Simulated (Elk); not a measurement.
# Collinear magnetic orders of SrMn2As2 with Elk, part 2 of 2

Wanted: the moments of SrMn2As2 and the energy of each order that was tried.

Elk 11.2.3 (patched build); PBE; all-electron APW+lo, Dirac cores, scalar-relativistic bands.

So far. Step 2 (Start 1: ferro ++): After 25 cycles the largest moment stands at 2.80 μB.

### 3. Start 2: antiferro +-

Reversing part of the moments tests the sign of the couplings between them.

File elk.in:

```
tasks
  0

xctype
  20

rgkmax
  7.0

nempty
  8

swidth
  0.003675

reducebf
  0.5

epsengy
  1e-05

maxscl
  100

lmaxi
  3

spinpol
  .true.

sppath
  './'

avec
  7.70310947659 0.00000000000 0.00000000000
  -3.85155473839 6.67108849487 0.00000000000
  0.00000000000 0.00000000000 13.89225924422

atoms
  3
  'Sr.in'
  1
  0.0000000000 0.0000000000 0.0000000000   0.000000 0.000000 0.000000
  'Mn.in'
  2
  0.6666666700 0.3333333300 0.3876830000   0.000000 0.000000 -0.175000
  0.3333333300 0.6666666700 0.6123170000   0.000000 0.000000 0.175000
  'As.in'
  2
  0.6666666700 0.3333333300 0.7179570000   0.000000 0.000000 0.000000
  0.3333333300 0.6666666700 0.2820430000   0.000000 0.000000 0.000000

ngridk
  12 12 6
```

The run is started by

```bash
> OMP_NUM_THREADS=4 elk
```

Numbers of over 12 decimals in the logs are rounded to 6 here.

The program printed:

```text
Warning(init1): few empty states an atom for a second variation :    8.000000000
 they are its basis, with spin, DFT+U, afieldc (12 by default), in Hartree-Fock and RDMFT; 30 and more for pressures
Warning(gndstate): core states of species 3 leak from the muffin-tin :   0.3202125947E-03

--- INFO.OUT ---
┌─────────────────────────┐
│ Elk code version 11.2.3 │
└─────────────────────────┘

All units are atomic (Hartree, Bohr, etc.)

┌─────────────────────────────────────────────────┐
│ Ground-state run starting from atomic densities │
└─────────────────────────────────────────────────┘

Lattice vectors :
   7.703109477       0.000000000       0.000000000
  -3.851554738       6.671088495       0.000000000
   0.000000000       0.000000000       13.89225924

Species : 1 (Sr)
 parameters loaded from : Sr.in
 name : strontium
 nuclear charge    :   -38.00000000
 electronic charge :    38.00000000
 atomic mass :    159721.4892
 muffin-tin radius :    2.600000000
 number of radial points in muffin-tin :   1193
 inner part over the whole radius :   0.9909106339E-02
 number on inner part of muffin-tin    :    847
 approximate nuclear radius :   0.8067967193E-04
 number of mesh points to nuclear radius :    415
 atomic positions (lattice), magnetic fields (Cartesian) :
  1 :   0.00000000  0.00000000  0.00000000    0.00000000  0.00000000  0.00000000

Species : 2 (Mn)
 parameters loaded from : Mn.in
 name : manganese
 nuclear charge    :   -25.00000000
 electronic charge :    25.00000000
 atomic mass :    100145.9370
 muffin-tin radius :    2.269126015
 number of radial points in muffin-tin :    993
 inner part over the whole radius :   0.9962542016E-02
 number on inner part of muffin-tin    :    699
 approximate nuclear radius :   0.7074591925E-04
 number of mesh points to nuclear radius :    331
 atomic positions (lattice), magnetic fields (Cartesian) :
  1 :  -0.33333333  0.33333333  0.38768300    0.00000000  0.00000000 -0.17500000
  2 :   0.33333333 -0.33333333 -0.38768300    0.00000000  0.00000000  0.17500000

Species : 3 (As)
 parameters loaded from : As.in
 name : arsenic
 nuclear charge    :   -33.00000000
 electronic charge :    33.00000000
 atomic mass :    136573.7220
 muffin-tin radius :    2.269126015
 number of radial points in muffin-tin :    993
 inner part over the whole radius :   0.9868265398E-02
 number on inner part of muffin-tin    :    701
 approximate nuclear radius :   0.7712558785E-04
 number of mesh points to nuclear radius :    342
 atomic positions (lattice), magnetic fields (Cartesian) :
  1 :  -0.33333333  0.33333333 -0.28204300    0.00000000  0.00000000  0.00000000
  2 :   0.33333333 -0.33333333  0.28204300    0.00000000  0.00000000  0.00000000

Total number of atoms per unit cell :    5
Total muffin-tin volume :    269.3823970
 ratio of muffin-tin to unit cell volume :   0.3773406229

Spin treatment :
 spin-polarised
 global magnetic field (Cartesian) :    0.000000000       0.000000000       0.000000000
 collinear magnetisation in z-direction

Number of Bravais lattice symmetries :   24
Number of crystal symmetries         :   12
Crystal has inversion symmetry
Real symmetric eigensolver will be used

k-point grid :     12    12     6
k-point offset :    0.000000000       0.000000000       0.000000000
k-point set is reduced with full crystal symmetry group
Total number of k-points :      100

Muffin-tin radius times maximum |G+k| :    7.000000000
 using average radius
Maximum |G+k| for APW functions       :    2.997472516
Maximum (1/2)|G+k|²                   :    4.492420742
Maximum |G| for potential and density :    12.00000000
Constant for pseudocharge density :    8
 order of it for each species :   15  15  15
 order of it for pair densities of each species (exact exchange by exxq0 0: 15) :   12   9   9
Radial integration step length :    1

G-vector grid sizes :     30    30    54
Number of G-vectors :    20879

Maximum angular momentum used for
 APW functions            :    8
 outer part of muffin-tin :    6
 inner part of muffin-tin :    3

Number of empty states         :     40
Total number of valence states :    152
Total number of core states    :     84

Third-order local-orbitals added for an l without core states : T
Total number of local-orbitals :     94

Exchange-correlation functional :     20     0     0
 Perdew-Burke-Ernzerhof, Phys. Rev. Lett. 77, 3865 (1996)
 gradient requirement :    1
 generalised gradient approximation (GGA)

Smearing type :    3
 Fermi-Dirac
Smearing width :   0.3675000000E-02
Effective electronic temperature (K) :    1160.473216

Mixing type :    3
 Broyden mixing, J. Phys. A: Math. Gen. 17, L317 (1984)

Kohn-Sham potential initialised from atomic data

┌──────────────────────────────┐
│ Self-consistent loop started │
└──────────────────────────────┘

┌─────────────────┐
│ Loop number : 1 │
└─────────────────┘

Energies :
 Fermi                       :     0.122919
 sum of occupied eigenvalues :     -5843.7123668928
 electron kinetic            :      10247.150677349
 core electron kinetic       :      9597.5321119663
 Coulomb                     :     -19889.629021413
 Coulomb potential           :     -15578.063882521
 nuclear-nuclear             :     -1271.2165899004
 electron-nuclear            :     -21688.308615584
 Hartree                     :      3069.8961840708
 Madelung                    :     -12100.597080153
 xc potential                :     -512.53761995639
 xc effective B-field        :    -0.292483
 external B-field            :      0.000000
 exchange                    :     -370.65246288436
 correlation                 :     -7.407187
 electron entropic           :    -0.43089871705530E-02
 total energy                :     -10020.542303101
 (external B-field energy excluded from total)

Density of states at Fermi energy :    98.32576264
 (states/Hartree/unit cell)

Estimated indirect band gap :   0.1148019706E-03
 from k-point 53 to k-point 22
Estimated direct band gap   :   0.2445576563E-02
 at k-point 89

Charges :
 core                        :    84.00000000
 valence                     :    70.00000000
 interstitial                :    8.061912602
 muffin-tins (core leakage)
  species : 1 (Sr)
   atom 1                    :    35.90490221     (  0.2878076457E-04)
  species : 2 (Mn)
   atom 1                    :    23.79030757     ( -0.2214483530E-06)
   atom 2                    :    23.79030757     ( -0.2214483530E-06)
  species : 3 (As)
   atom 1                    :    31.22628502     (  0.3256664534E-03)
   atom 2                    :    31.22628502     (  0.3256664534E-03)
 total in muffin-tins        :    145.9380874
 total calculated charge     :    153.9989124
 total charge                :    154.0000000
 error                       :   0.1087641202E-02

Moments :
 interstitial                :  -0.3183674675E-16
 muffin-tins
  species : 1 (Sr)
   atom 1                    :  -0.7343160593E-22
  species : 2 (Mn)
   atom 1                    :    2.761910879
   atom 2                    :   -2.761910879
  species : 3 (As)
   atom 1                    :   0.1385254789E-01
   atom 2                    :  -0.1385254789E-01
 total in muffin-tins        :    0.000000000
 total moment                :  -0.3183674675E-16

[... earlier loops left out ...]

┌──────────────────┐
│ Loop number : 20 │
└──────────────────┘

Energies :
 Fermi                       :     0.247612
 sum of occupied eigenvalues :     -5827.7674082596
 electron kinetic            :      10245.681627772
 core electron kinetic       :      9596.7935325778
 Coulomb                     :     -19887.307438419
 Coulomb potential           :     -15582.107552618
 nuclear-nuclear             :     -1271.2165899004
 electron-nuclear            :     -21679.416906966
 Hartree                     :      3063.3260584472
 Madelung                    :     -12096.253662110
 xc potential                :     -490.90216335215
 xc effective B-field        :    -0.439319
 external B-field            :      0.000000
 exchange                    :     -370.40562775609
 correlation                 :     -7.396834
 electron entropic           :    -0.28000835176125E-02
 total energy                :     -10019.431072563
 (external B-field energy excluded from total)

Density of states at Fermi energy :    62.47335985
 (states/Hartree/unit cell)

Estimated indirect band gap :   0.2091908163E-03
 from k-point 83 to k-point 11
Estimated direct band gap   :   0.4081984495E-02
 at k-point 83

Charges :
 core                        :    84.00000000
 valence                     :    70.00000000
 interstitial                :    8.419543859
 muffin-tins (core leakage)
  species : 1 (Sr)
   atom 1                    :    36.01451476     (  0.2846358658E-04)
  species : 2 (Mn)
   atom 1                    :    23.49717432     ( -0.2214486230E-06)
   atom 2                    :    23.49717432     ( -0.2214486230E-06)
  species : 3 (As)
   atom 1                    :    31.28579637     (  0.3202125947E-03)
   atom 2                    :    31.28579637     (  0.3202125947E-03)
 total in muffin-tins        :    145.5804561
 total calculated charge     :    153.9989433
 total charge                :    154.0000000
 error                       :   0.1056730403E-02

Moments :
 interstitial                :  -0.2809870047E-15
 muffin-tins
  species : 1 (Sr)
   atom 1                    :   0.1220886241E-21
  species : 2 (Mn)
   atom 1                    :    3.370893757
   atom 2                    :   -3.370893757
  species : 3 (As)
   atom 1                    :   0.1737380944E-01
   atom 2                    :  -0.1737380944E-01
 total in muffin-tins        :    0.000000000
 total moment                :  -0.2809870047E-15

┌──────────────────────────────┐
│ Self-consistent loop stopped │
└──────────────────────────────┘

Warning : core states of species 3 leak from the muffin-tin :   0.3202125947E-03

Wrote STATE.OUT
```

Run time: 9.5 min. Hardware: 4 threads of Arm Neoverse V2, shared host; peak memory 0.61 GiB; 37 min of CPU time.

Spin moment in the muffin-tin sphere by atom:

| atom | spin moment in the muffin-tin sphere (μB) |
| --- | --- |
| Sr1 | 0.00 |
| Mn2 | 3.37 |
| Mn3 | -3.37 |
| As4 | 0.02 |
| As5 | -0.02 |

This step gave:

```
density of states at the Fermi level : 2.296 states/eV/cell
moment between the spheres           : 0 μB
magnetization                        : 0 μB
final state                          : antiferromagnetic
```

It lies 251 meV a seeded atom under the first start, and its largest moment is 3.37 μB against 2.80 μB.

### 4. Start 3: no spin polarisation

A run without seeds gives the energy of the state without moments.

Changes to elk.in since step 3:

```diff
@@ -15,5 +15,2 @@
 
-reducebf
-  0.5
-
 epsengy
@@ -26,5 +23,2 @@
   3
-
-spinpol
-  .true.
 
@@ -45,4 +39,4 @@
   2
-  0.6666666700 0.3333333300 0.3876830000   0.000000 0.000000 -0.175000
-  0.3333333300 0.6666666700 0.6123170000   0.000000 0.000000 0.175000
+  0.6666666700 0.3333333300 0.3876830000   0.000000 0.000000 0.000000
+  0.3333333300 0.6666666700 0.6123170000   0.000000 0.000000 0.000000
   'As.in'
```

The run is started by

```bash
> OMP_NUM_THREADS=4 elk
```

The program printed:

```text
Warning(gndstate): core states of species 3 leak from the muffin-tin :   0.3178128821E-03

--- INFO.OUT ---
┌─────────────────────────┐
│ Elk code version 11.2.3 │
└─────────────────────────┘

All units are atomic (Hartree, Bohr, etc.)

┌─────────────────────────────────────────────────┐
│ Ground-state run starting from atomic densities │
└─────────────────────────────────────────────────┘

Lattice vectors :
   7.703109477       0.000000000       0.000000000
  -3.851554738       6.671088495       0.000000000
[...]
atom 2                    :    23.53855156     ( -0.2214489694E-06)
  species : 3 (As)
   atom 1                    :    31.22071214     (  0.3178128821E-03)
   atom 2                    :    31.22071214     (  0.3178128821E-03)
 total in muffin-tins        :    145.5333999
 total calculated charge     :    153.9989185
 total charge                :    154.0000000
 error                       :   0.1081542468E-02

┌──────────────────────────────┐
│ Self-consistent loop stopped │
└──────────────────────────────┘

Warning : core states of species 3 leak from the muffin-tin :   0.3178128821E-03

Wrote STATE.OUT

[key lines of the parts left out:]
total energy                :     -10019.375004653
```

Run time: 79 s. Hardware: 4 threads; peak memory 0.26 GiB.

Numbers from this step:

| Item | Value |
| --- | --- |
| density of states at the Fermi level | 8.894 states/eV/cell |
| final state | non-magnetic (no spin polarisation) |

It lies 512 meV a seeded atom over the first start.

### 5. The states side by side

These are free energies at a smearing of 0.1 eV, so its entropy term is in the differences. They are divided by the number of seeded atoms, so that cells of unlike size compare.

Orders:

```csv
start,final state,typed order kept,energy over the lowest (meV a seeded atom),largest sphere moment (μB),net moment (μB a primitive cell),DOS at the Fermi level (states/eV a primitive cell),mesh matched,CPU time (s)
ferro ++,ferromagnetic,yes,251,2.798,5.795,4.452,yes,2825
antiferro +-,antiferromagnetic,yes,0,3.371,0,2.296,yes,2247
no spin polarisation,non-magnetic,-,762.8,0,0,8.894,yes,310.8
```

### 6. Outcome

```
lowest state found                 : antiferromagnetic (typed antiferro +-)
largest site moment                : 3.37 μB
next state                         : ferromagnetic, 251 meV a seeded atom higher
energy gained by spin polarisation : 763 meV a seeded atom
```

In words: The lowest state found is antiferromagnetic, reached from the start antiferro +-, with moments up to 3.37 μB. The next state costs 251 meV a seeded atom. Only 3 starts are shown; other collinear patterns, canted and longer-period orders are not. Computed site moments are spin alone, inside the muffin-tin sphere; measured ones also hold the orbital part and what lies outside the sphere, and fluctuations can lower them.

Calculation against experiment:

| quantity | measured | PBE |
| --- | --- | --- |
| moment (Mn) (μB) | 3.6 | 3.37 (-6.4 %) |

Measured values from arxiv:1606.03969 (2016).

Verdict: The moment is off by -6.4 %. No cell relaxation is part of this session.

[Logs and program files are shortened in this print: banners, set-up blocks, solver, clock and traceback lines can be left out without a mark of their own.]

[Logs are printed without paths, hosts, clocks, repeated set-up lines and the standing remarks that a program may print on its own settings, such as how far it seeks lower states.]

[Hosts, paths, dates, database ids (printed as entryN), source tags and the programs' standing remarks are cut or masked in the printed files.]

[Where a cell is said to come from a database of computed structures, the database is the Materials Project.]
